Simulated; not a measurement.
# RbLuS2: photoexcited carriers and the lattice

Wanted: the softening of RbLuS2 under strong photoexcitation.

Calculated with an electronic-structure code; DFT PBEsol, scalar-relativistic, plane waves, PAW.

## (1) Starting point

It takes space group R-3m (No. 166, trigonal). Conventional cell: a = 3.991 Å, b = 3.991 Å, c = 22.838 Å, α = 90.00°, β = 90.00°, γ = 120.00°. Nearest to Rb lie 6 S at 3.29 Å. Nearest to Lu lie 6 S at 2.72 Å. S has 3 Lu at 2.72 Å and 3 Rb at 3.29 Å nearest. Farther neighbours and most contacts between anions are not listed.

## (2) The cell as tabulated

The cell keeps its given size, so that the results do not carry the functional's error in volume. The ions relax in it.

File input.yaml:

```yaml
crystal:
  lattice:
    - [1.9955, 1.152102, 7.612667]
    - [-1.9955, 1.152102, 7.612667]
    - [0.0, -2.304205, 7.612667]
  atoms:
    - { symbol: Rb, position: [1.0, 0.0, 0.0] }
    - { symbol: Lu, position: [0.5, 0.5, 0.5] }
    - { symbol: S, position: [0.2303, 0.2303, 0.2303] }
    - { symbol: S, position: [0.7697, 0.7697, 0.7697] }
kpoints:
  mp_grid: { grid: [9, 9, 9] }
hamiltonian:
  xc: pbesol
scf:
  occupations: { method: gaussian, width: 0.02 }
output:
  forces: true
  stress: true
  eigenvalues: true
  populations: true
  write_density: true
  write_potential: true
  elf: true
  volumetric_format: npy
relax:
  adjacent_minimum: "off"
  f_tol: 0.001
  max_steps: 60
```

Run with:

```
> dft run input.yaml --threads 4 --pin off --max-ram 8192MiB --backend cpu --events-out ev --progress --plain --runs-dir out
```

Numbers of over 12 decimals in the logs are rounded to 6 here.

What it wrote:

```text
Warning: output.stress: scf.convergence.dr2_threshold = 1e-9 eV (the default of a walk held to its f_tol) is looser than the 4e-10 eV advised for a printed stress (1e-10 eV for each atom of the cell: 4). What an SCF threshold leaves in a stress goes as its square root, and in the free energy as the threshold itself, and one threshold admits the most on a small cell: [figures from the program's tests cut] Every solve  [...]
basis.fft_grid_basis auto: the FFT boxes are laid along the combinations [[1, -1, 0], [0, 1, 0], [0, -1, 1]] of the cell's own vectors, 3.991, 7.954 and 3.991 Å long. The dense box has 27×54×27 points. Along the cell's own vectors, as sized, it would have 54×54×54, 4.00 times as many. Of the 12 symmetry operations that the crystal satisfies within crystal.symmetry.tolerance (time reversal apart; of a slab, those that [...]
Lu: projections on atomic orbitals take those of the free atom [Kr 4d10] 4f14 5s2 5p6 5d1 6s2, of charge +0.00 (hamiltonian.pseudopotentials.projection_atoms); the dataset's partial waves leave at most 5.1e-5 of an orbital's norm unspanned inside its sphere
Engine: dft, aarch64-unknown-linux-gnu
Pseudopotentials: kind: paw
Pseudopotential: Rb, paw, valence charge 9, recommended cutoff 420 eV (normal), Rb.paw
Pseudopotential: Lu, paw, valence charge 25, recommended cutoff 420 eV (normal), Lu.paw
Pseudopotential: S, paw, valence charge 6, recommended cutoff 420 eV (normal), S.paw
Functional definition: PBEsol
  exchange = pbesol_x
  correlation = pbesol_c
Crystal: 4 atoms, lattice volume = 105.010 Å³
Basis set: ecut = 420 eV, 2065 PW (Γ), FFT grids on a1−a2, a2, −a2+a3, exchange–correlation on 54×108×54 points (8 copies of the dense FFT grid, shifted against one another)
Bands: 28, of which v1, the nominal top of the filled ones, is band 23 counted from 1 (22 counted from 0)
Symmetry: 12 space group operations
Space group: R-3m (ITA 166), of the structure as read, at distance tolerance 4.7e-5 Å
k-points: 85 of 729
Non-local potential: Rb, projectors of the file, l = 0: 3, l = 1: 2, l = 2: 2
Non-local potential: Lu, projectors of the file, l = 0: 3, l = 1: 2, l = 2: 2, l = 3: 3
Non-local potential: S, projectors of the file, l = 0: 2, l = 1: 2, l = 2: 2
PAW form: soft (Blöchl's): semilocal exchange-correlation on the pseudo side does not see the compensation charge
PAW frozen core: Rb, regenerated for the run's functional, and the local potential with it (the file was generated under x = pbe(κ = 0.804, μ = 0.219515), c = pbe(β = 0.066725))
PAW frozen core: Lu, regenerated for the run's functional, and the local potential with it (the file was generated under x = pbe(κ = 0.804, μ = 0.219515), c = pbe(β = 0.066725))
PAW frozen core: S, regenerated for the run's functional, and the local potential with it (the file was generated under x = pbe(κ = 0.804, μ = 0.219515), c = pbe(β = 0.066725))
PAW one-centre angular grid: Rb, 110 points (default); XC on 64 Gauss nodes
PAW one-centre angular grid: Lu, 590 points (default); XC on 64 Gauss nodes
PAW one-centre angular grid: S, 110 points (default); XC on 64 Gauss nodes
Initial density: superposition of atomic densities (neutral atoms: chi_scale 0, normalization atom), corrected by the library's trained network
Initial wavefunctions: pseudopotential atomic-orbital guess
Functional: x = pbesol(κ = 0.804, μ = 0.123457), c = pbesol(β = 0.046)
SCF iter   1: F=—  HF=-19605.674032 eV  |F-HF|=—  |Δ(HF+E_count)|=         —  Δρ=4.46e-3  dr2=3.92e-2  ethr=1.77e-3  ⟨swp⟩=8.0  Hψ=12347  notcnv=0
preconditioner: auto → Resta (q_TF=auto, 2.378 Å⁻¹)  ε∞=6.2  [insulator: Δε(μ)=2.105 eV  Ē_g=9.513 eV  σ=0.020 eV  W_gap=1.00  n_scr=28 (ndim 8)  ℏωp=21.7 eV  f_vac=0.052  D(μ)=0.00/eV (n_scr^D=0)  ε∞_Penn≈6.2]
SCF iter   2: F=—  HF=-19605.663406 eV  |F-HF|=—  |Δ(HF+E_count)|=   1.06e-2  Δρ=1.88e-3  dr2=5.66e-3  ethr=8.52e-5  ⟨swp⟩=3.9  Hψ=5574  notcnv=0  defer=85
SCF iter   3: F=—  HF=-19605.662186 eV  |F-HF|=—  |Δ(HF+E_count)|=   1.22e-3  Δρ=1.25e-3  dr2=1.59e-3  ethr=1.23e-5  ⟨swp⟩=3.1  Hψ=5733  notcnv=0  defer=85
SCF iter   4: F=—  HF=-19605.660977 eV  |F-HF|=—  |Δ(HF+E_count)|=   1.21e-3  Δρ=4.84e-4  dr2=2.34e-4  ethr=3.46e-6  ⟨swp⟩=2.9  Hψ=5161  notcnv=0  defer=85
SCF iter   5: F=—  HF=-19605.661012 eV  |F-HF|=—  |Δ(HF+E_count)|=   3.54e-5  Δρ=1.12e-4  dr2=2.47e-5  ethr=5.08e-7  ⟨swp⟩=2.2  Hψ=4914  notcnv=0  defer=85
SCF iter   6: F=—  HF=-19605.661022 eV  |F-HF|=—  |Δ(HF+E_count)|=   9.90e-6  Δρ=4.20e-5  dr2=2.61e-6  ethr=5.37e-8  ⟨swp⟩=2.1  Hψ=4224  notcnv=0  defer=85
SCF iter   7: F=—  HF=-19605.661025 eV  |F-HF|=—  |Δ(HF+E_count)|=   3.12e-6  Δρ=8.17e-6  dr2=1.50e-7  ethr=5.67e-9  ⟨swp⟩=2.1  Hψ=4256  notcnv=0  defer=85
SCF iter   8: F=-19605.661025 eV  HF=-19605.661025 eV  |F-HF|=1.29e-8  |Δ(HF+E_count)|=   4.51e-8  Δρ=2.76e-6  dr2=1.09e-8  ethr=2.17e-10  ⟨swp⟩=18.7  Hψ=29230  notcnv=0
SCF 1 converged in 8 iterations: F = -19605.661025 eV  dr2 = 1.09e-8
  greatest PAW one-centre occupation: 0.998 electrons in one spin orbital (limit 2), on the Lu atom at site 1 (counted from 0), in its partial waves of l = 0
relax step   1: F+E_penalty+E_count = -19605.66102517 eV  Δ(F+E_penalty+E_count) = +0.000e0 eV  max|allowed force component| = 1.990e-1 eV/Å  Δτ_max = 0.0000 Å  (8 SCF iters, dr2 threshold 1.00e-7 eV, accepted)
Initial density: handed on by an earlier stage of this run
Initial wavefunctions: those handed on with the density
iter 1 solved again at ethr=4.83e-6 eV; its pass at ethr=3.10e-3 eV (dr2=2.22e-3 eV) is discarded
SCF iter   1: F=—  HF=-19605.661107 eV  |F-HF|=—  |Δ(HF+E_count)|=         —  Δρ=1.19e-3  dr2=2.27e-3  ethr=4.83e-6  ⟨swp⟩=3.1  Hψ=9582  notcnv=0  defer=85
preconditioner: auto → Resta (q_TF=auto, 2.378 Å⁻¹)  ε∞=6.2  [insulator: Δε(μ)=2.242 eV  Ē_g=9.520 eV  σ=0.020 eV  W_gap=1.00  n_scr=28 (ndim 8)  ℏωp=21.7 eV  f_vac=0.050  D(μ)=0.00/eV (n_scr^D=0)  ε∞_Penn≈6.2]
SCF iter   2: F=—  HF=-19605.660763 eV  |F-HF|=—  |Δ(HF+E_count)|=   3.44e-4  Δρ=6.84e-4  dr2=8.33e-4  ethr=4.83e-6  ⟨swp⟩=1.4  Hψ=2344  notcnv=0  defer=85
SCF iter   3: F=—  HF=-19605.660635 eV  |F-HF|=—  |Δ(HF+E_count)|=   1.28e-4  Δρ=2.43e-4  dr2=4.42e-5  ethr=1.81e-6  ⟨swp⟩=2.4  Hψ=3991  notcnv=0  defer=85
SCF iter   4: F=—  HF=-19605.660557 eV  |F-HF|=—  |Δ(HF+E_count)|=   7.82e-5  Δρ=9.09e-5  dr2=9.34e-6  ethr=9.60e-8  ⟨swp⟩=3.0  Hψ=4980  notcnv=0  defer=85
SCF iter   5: F=-19605.660556 eV  HF=-19605.660557 eV  |F-HF|=9.40e-7  |Δ(HF+E_count)|=   6.85e-7  Δρ=2.60e-5  dr2=9.61e-7  ethr=5.38e-9  ⟨swp⟩=21.5  Hψ=30332  notcnv=0
SCF 2 converged in 5 iterations: F = -19605.660556 eV  dr2 = 9.61e-7
relax step   2: F+E_penalty+E_count = -19605.66055644 eV  Δ(F+E_penalty+E_count) = +4.687e-4 eV  max|allowed force component| = 2.096e-1 eV/Å  Δτ_max = 0.0481 Å  (5 SCF iters, dr2 threshold 2.48e-6 eV, rejected (line search))
SCF iter   1: F=—  HF=-19605.665838 eV  |F-HF|=—  |Δ(HF+E_count)|=         —  Δρ=6.23e-4  dr2=5.90e-4  ethr=1.31e-5  ⟨swp⟩=4.2  Hψ=6707  notcnv=0  defer=85
preconditioner: auto → Resta (q_TF=auto, 2.378 Å⁻¹)  ε∞=6.2  [insulator: Δε(μ)=2.230 eV  Ē_g=9.529 eV  σ=0.020 eV  W_gap=1.00  n_scr=28 (ndim 8)  ℏωp=21.7 eV  f_vac=0.049  D(μ)=0.00/eV (n_scr^D=0)  ε∞_Penn≈6.2]
SCF iter   2: F=—  HF=-19605.665732 eV  |F-HF|=—  |Δ(HF+E_count)|=   1.07e-4  Δρ=3.50e-4  dr2=2.15e-4  ethr=1.28e-6  ⟨swp⟩=1.7  Hψ=3279  notcnv=0  defer=85
SCF iter   3: F=—  HF=-19605.665710 eV  |F-HF|=—  |Δ(HF+E_count)|=   2.16e-5  Δρ=1.54e-4  dr2=1.69e-5  ethr=4.67e-7  ⟨swp⟩=2.0  Hψ=4044  notcnv=0  defer=85
SCF iter   4: F=—  HF=-19605.665681 eV  |F-HF|=—  |Δ(HF+E_count)|=   2.93e-5  Δρ=4.26e-5  dr2=2.15e-6  ethr=3.68e-8  ⟨swp⟩=3.0  Hψ=4814  notcnv=0  defer=85
SCF iter   5: F=—  HF=-19605.665707 eV  |F-HF|=—  |Δ(HF+E_count)|=   2.59e-5  Δρ=1.32e-5  dr2=1.93e-7  ethr=4.66e-9  ⟨swp⟩=2.0  Hψ=3873  notcnv=0  defer=85
SCF iter   6: F=-19605.665707 eV  HF=-19605.665707 eV  |F-HF|=4.17e-9  |Δ(HF+E_count)|=   4.20e-8  Δρ=3.28e-6  dr2=1.39e-8  ethr=2.17e-10  ⟨swp⟩=19.2  Hψ=27637  notcnv=0
SCF 3 converged in 6 iterations: F = -19605.665707 eV  dr2 = 1.39e-8
relax step   3: F+E_penalty+E_count = -19605.66570673 eV  Δ(F+E_penalty+E_count) = -4.682e-3 eV  max|allowed force component| = 1.407e-3 eV/Å  Δτ_max = 0.0233 Å  (6 SCF iters, dr2 threshold 1.00e-7 eV, accepted)
[...]
relax step   4: F+E_penalty+E_count = -19605.66570674 eV  Δ(F+E_penalty+E_count) = -6.432e-9 eV  max|allowed force component| = 1.423e-3 eV/Å  Δτ_max = 0.0000 Å  (4 SCF iters, accepted)
SCF iter   1: F=—  HF=-19605.665681 eV  |F-HF|=—  |Δ(HF+E_count)|=         —  Δρ=4.37e-6  dr2=2.65e-8  ethr=5.93e-10  ⟨swp⟩=2.9  Hψ=5679  notcnv=0
SCF iter   2: F=—  HF=-19605.665707 eV  |F-HF|=—  |Δ(HF+E_count)|=   2.58e-5  Δρ=2.43e-6  dr2=9.24e-9  ethr=5.77e-11  ⟨swp⟩=2.0  Hψ=4465  notcnv=0
SCF iter   3: F=—  HF=-19605.665707 eV  |F-HF|=—  |Δ(HF+E_count)|=   1.44e-9  Δρ=5.38e-7  dr2=2.31e-10  ethr=2.17e-12  ⟨swp⟩=11.0  Hψ=20780  notcnv=0
SCF iter   4: F=-19605.665707 eV  HF=-19605.665707 eV  |F-HF|=5.09e-11  |Δ(HF+E_count)|=  2.91e-10  Δρ=2.97e-7  dr2=8.62e-11  ethr=1.00e-12  ⟨swp⟩=9.0  Hψ=16402  notcnv=0
SCF 5 converged in 4 iterations: F = -19605.665707 eV  dr2 = 8.62e-11
relax step   5: F+E_penalty+E_count = -19605.66570698 eV  Δ(F+E_penalty+E_count) = -2.398e-7 eV  max|allowed force component| = 2.688e-6 eV/Å  Δτ_max = 0.0002 Å  (4 SCF iters, accepted)
SCF converged after 4 iterations
Free energy (F): -19605.665707 eV
Harris-Foulkes:  -19605.665707 eV  (|F-HF|=5.09e-11)
Internal energy: -19605.665707 eV  (E = F + TS)
E sigma→0 (E₀):  -19605.665707 eV
Fermi energy:    8.117467 eV
--- Per-component energies (eV) ---
  E_band       = -170.373366
  E_kinetic    = 825.900541
  E_local      = -9858.363980  (includes V_loc(G=0)·N_el)
  E_nonlocal   = 813.248831
  E_hartree    = 4158.568734
  E_xc         = -539.914963
  E_vxc        = -571.064386  (∫ρ·V_xc dr)
  E_paw        = -10992.402972  (= ΣΔE_a)
  E_vpaw       = 302.767793  (= ΣTr[D̂ρ^β])
  E_aug_tail   = 0.000031  (compensation charges beyond the density's cutoff)
  E_ewald      = -4014.141666
  E_core_change = 1.439737  (= ΣΔE_core)
  E_smearing   = -0.000000  (= −TS)
  E_closure    = -0.000000  (closes the sum)
  Σ components = -19605.665707   (vs F -19605.665707, Δ=0.00e0)
--- Forces (eV/Å), atoms counted from 1 ---
  atom   1  Rb     0.00000000     0.00000000    -0.00000000
  atom   2  Lu     0.00000000     0.00000000     0.00000000
  atom   3  S      0.00000000    -0.00000000     0.00000269
  atom   4  S     -0.00000000     0.00000000    -0.00000269
  max |Σ_I F_I| component: 2.31e-18 eV/Å
--- Stress (GPa, compression-positive) ---
       -1.848848       0.000000       0.000000
        0.000000      -1.848848      -0.000000
        0.000000      -0.000000      -1.453478
  P = ⅓ Tr σ = -1.7171 GPa (-17.171 kbar)
--- Band table (eV; the first three rows and the last of 85) ---
  k-point 0: bands = [... 19 lower, 5.2423, 6.7455, 7.0036, 7.0036, 10.0419, 10.5916, 10.6515, 10.6515, ... 1 higher]
  k-point 1: bands = [... 19 lower, 5.2893, 6.4124, 6.7610, 6.8375, 10.3591, 10.4693, 10.9281, 11.1080, ... 1 higher]
  k-point 2: bands = [... 19 lower, 5.3989, 5.4793, 6.4968, 6.6687, 10.1256, 10.9958, 11.5268, 11.7983, ... 1 higher]
  k-point 84: bands = [... 19 lower, 5.3175, 6.2814, 6.4794, 6.7776, 10.3153, 10.9632, 10.9858, 11.3797, ... 1 higher]
--- Relaxed structure (5 steps of the walk, 4 accepted, 0 SCFs on fresh bases) ---
  F+E_penalty+E_count = -19605.66570698 eV   max|allowed force component| = 2.688e-6 eV/Å
  atoms:
    - { symbol: Rb, position: [1.0, -5.551115123125783e-17, 0.0] }
    - { symbol: Lu, position: [0.5, 0.5, 0.5] }
    - { symbol: S, position: [0.229271, 0.229271, 0.229271] }
    - { symbol: S, position: [0.770729, 0.770729, 0.770729] }
--- Löwdin populations: 4 sites ---
  site symbol       q [e]
     0     Rb      8.2466
     1     Lu     24.4170
     2      S      6.5935
     3      S      6.5935
  spilling = 0.003247 (of n_electrons = 46.000000)
```

Wall time 23 s (4 threads of Arm Neoverse V2, shared host); peak memory 0.54 GiB.

Relaxation path:

| step | energy less that of the first step (eV) | largest force component (eV/Å) |
| --- | --- | --- |
| 1 | 0.0000 | 0.1990 |
| 2 | 0.0005 | 0.2096 |
| 3 | -0.0047 | 0.0014 |
| 4 | -0.0047 | 0.0014 |
| 5 | -0.0047 | 0.0000 |

Relaxation step 2 was tried and not accepted.

The run keeps the 12 symmetry operations that it works with, so distortions that break them were not tested.

The atoms that moved most (Å):

| atom | dx | dy | dz | length |
| --- | --- | --- | --- | --- |
| S3 | 0.000 | 0.000 | -0.023 | 0.023 |
| S4 | 0.000 | 0.000 | 0.023 | 0.023 |

The relaxed structure:

```xyz
4
Lattice="1.9955 1.1521 7.6127 -1.9955 1.1521 7.6127 0.0000 -2.3042 7.6127" Properties=species:S:1:pos:R:3 pbc="T T T"
Rb    1.9955    1.1521    7.6127
Lu    0.0000    0.0000   11.4190
S     0.0000    0.0000    5.2361
S     0.0000    0.0000   17.6019
```

Numbers from this step:

```yaml
free_energy: -19605.6657 eV
pressure: -1.717 GPa
energy_per_atom: -4901.4164 eV
volume_per_atom: 26.25 Å³
vbm_k: 0, 0, 0
cbm_k: 0.1111, -0.4444, -0.4444
gap_on_the_ground_state_mesh: 2.228 eV
direct_gap_on_the_ground_state_mesh: 2.960 eV
```

Electrostatic potential energy in the ac plane of the conventional cell at fractional y = 0.000, with atoms of Rb and Lu and S within 0.2 Å of it. With pseudopotentials it is smooth inside the atoms' cores, unlike the true potential.

Ten even steps from '_' (-38 eV) to '@' (12 eV), each cell a mean:
```
..::==##%%@@@@@@@@@@%%**--..
@@@@@@@@@@@@@@@@@@@@@@@@@@@@
@@@@@@@@@@@@@@@@@@@@@@@@@@@@
@@@@@@@@@@%%%%%%%%%%@@@@@@@@
****%%@@@@%%%%%%%%@@@@%%##**
::::--##@@@@@@@@@@@@@@**::::
##%%@@@@@@@@@@@@@@@@@@@@%%##
@@@@@@@@@@%%%%%%%%@@@@@@@@@@
@@@@@@@@@@@@%%%%%%@@@@@@@@@@
@@@@@@@@@@@@@@@@@@@@@@@@@@@@
%%%%%%@@@@@@@@@@@@@@@@@@%%%%
____::**%%@@@@@@@@@@##==..__
....--**%%@@@@@@@@@@%%++::..
%%@@@@@@@@@@@@@@@@@@@@@@@@%%
@@@@@@@@@@@@@@@@@@@@@@@@@@@@
@@@@@@@@@@%%%%%%%%@@@@@@@@@@
@@@@@@@@@@@@%%%%%%@@@@@@@@@@
****%%@@@@@@@@@@@@@@@@@@##**
--::--##@@@@@@@@@@@@@@**::::
##%%%%@@@@%%%%%%%%%%@@@@%%##
@@@@@@@@@@%%%%%%%%@@@@@@@@@@
@@@@@@@@@@@@@@@@@@@@@@@@@@@@
%%%%@@@@@@@@@@@@@@@@@@@@@@%%
____::##%%@@@@@@@@@@%%++..__
```
Columns run along a (4.0 Å; values clipped at the 3rd and 97th percentile), rows up along c (22.8 Å), edges of the conventional cell, whose origin can differ from the input's. Atoms in or near the plane, at fractional coordinates: Rb at (0.00, 0.00), Lu at (0.00, 0.50), S at (0.00, 0.23), S at (0.00, 0.77).

Valence density in the ac plane of the conventional cell at fractional y = 0.000, with atoms of Rb and Lu and S within 0.2 Å of it. It is the smooth field of the valence electrons, not physical close to the nuclei.

Ten steps, logarithmic in the rise over the least value, from '_' (0 e/Å³) to '@' (21 e/Å³), each cell a mean:
```
====--::..__________..--====
____________....____________
________......::....________
__________..........________
----::................::::--
::----::..________..::------
::::....______________..::::
__________........__________
____________......__________
____________....____________
......................__....
@@%%**--..............==##@@
@@##++::..............--**%%
________..............______
____________________________
__________........__________
____________......__________
--::::..____________..::::--
::----::....______..::------
::::::..................::::
________............________
________............________
......__________________....
======::..__________..--====
```
Columns run along a (4.0 Å), rows up along c (22.8 Å), edges of the conventional cell, whose origin can differ from the input's. Atoms in or near the plane, at fractional coordinates: Rb at (0.00, 0.00), Lu at (0.00, 0.50), S at (0.00, 0.23), S at (0.00, 0.77).

ELF in the ac plane of the conventional cell at fractional y = 0.000, with atoms of Rb and Lu and S within 0.2 Å of it. It is the smooth field of the valence electrons, not physical close to the nuclei.

Values, 24 rows by 14 columns, each cell a mean:
```
0.63 0.73 0.77 0.63 0.35 0.12 0.06 0.06 0.06 0.18 0.48 0.72 0.78 0.69
0.23 0.20 0.15 0.15 0.26 0.42 0.55 0.59 0.51 0.35 0.19 0.13 0.16 0.21
0.03 0.05 0.13 0.32 0.53 0.66 0.72 0.74 0.71 0.62 0.44 0.22 0.08 0.04
0.22 0.19 0.15 0.13 0.14 0.17 0.20 0.21 0.19 0.16 0.13 0.13 0.17 0.21
0.70 0.73 0.71 0.57 0.33 0.15 0.07 0.07 0.10 0.22 0.44 0.64 0.73 0.72
0.29 0.53 0.79 0.84 0.72 0.44 0.15 0.09 0.25 0.57 0.79 0.84 0.72 0.41
0.82 0.79 0.70 0.53 0.32 0.16 0.07 0.06 0.09 0.20 0.41 0.62 0.75 0.81
0.22 0.16 0.10 0.09 0.21 0.37 0.51 0.54 0.46 0.30 0.12 0.07 0.12 0.19
0.01 0.01 0.02 0.06 0.15 0.26 0.34 0.36 0.31 0.22 0.10 0.03 0.01 0.01
0.04 0.05 0.10 0.19 0.29 0.35 0.38 0.39 0.37 0.33 0.25 0.15 0.08 0.04
0.14 0.12 0.13 0.27 0.51 0.67 0.73 0.74 0.71 0.61 0.41 0.21 0.13 0.13
0.78 0.76 0.62 0.30 0.14 0.22 0.33 0.36 0.30 0.19 0.18 0.45 0.69 0.78
0.71 0.66 0.51 0.26 0.20 0.32 0.43 0.45 0.39 0.25 0.17 0.36 0.58 0.69
0.08 0.09 0.15 0.31 0.54 0.67 0.73 0.74 0.72 0.64 0.44 0.22 0.10 0.08
0.03 0.04 0.08 0.14 0.20 0.25 0.27 0.28 0.26 0.23 0.18 0.11 0.06 0.03
0.01 0.01 0.02 0.06 0.20 0.35 0.45 0.47 0.41 0.29 0.14 0.04 0.01 0.01
0.34 0.27 0.16 0.09 0.15 0.29 0.41 0.44 0.37 0.24 0.12 0.12 0.21 0.31
0.81 0.82 0.78 0.65 0.43 0.21 0.07 0.05 0.12 0.30 0.53 0.71 0.80 0.82
0.27 0.52 0.79 0.83 0.70 0.41 0.14 0.08 0.23 0.55 0.78 0.84 0.71 0.39
0.69 0.69 0.62 0.45 0.25 0.12 0.08 0.08 0.08 0.14 0.33 0.54 0.66 0.70
0.14 0.13 0.12 0.14 0.20 0.25 0.28 0.29 0.27 0.23 0.18 0.13 0.12 0.13
0.03 0.04 0.12 0.31 0.54 0.69 0.76 0.77 0.74 0.64 0.45 0.22 0.08 0.03
0.37 0.32 0.23 0.15 0.18 0.31 0.44 0.48 0.40 0.26 0.16 0.19 0.28 0.35
0.50 0.67 0.81 0.73 0.44 0.14 0.04 0.03 0.06 0.25 0.59 0.79 0.77 0.58
```
Columns run along a (4.0 Å), rows up along c (22.8 Å), edges of the conventional cell, whose origin can differ from the input's. Atoms in or near the plane, at fractional coordinates: Rb at (0.00, 0.00), Lu at (0.00, 0.50), S at (0.00, 0.23), S at (0.00, 0.77).

(Continued in part 2 of 2.)

[Launcher and loader lines and one remark on files are left out of these logs.]

[Logs are printed without paths, hosts, clocks, repeated set-up lines and the standing remarks that a program may print on its own settings, such as how far it seeks lower states.]

[Hosts, paths, dates, database ids (printed as entryN), source tags and the programs' standing remarks are cut or masked in the printed files.]
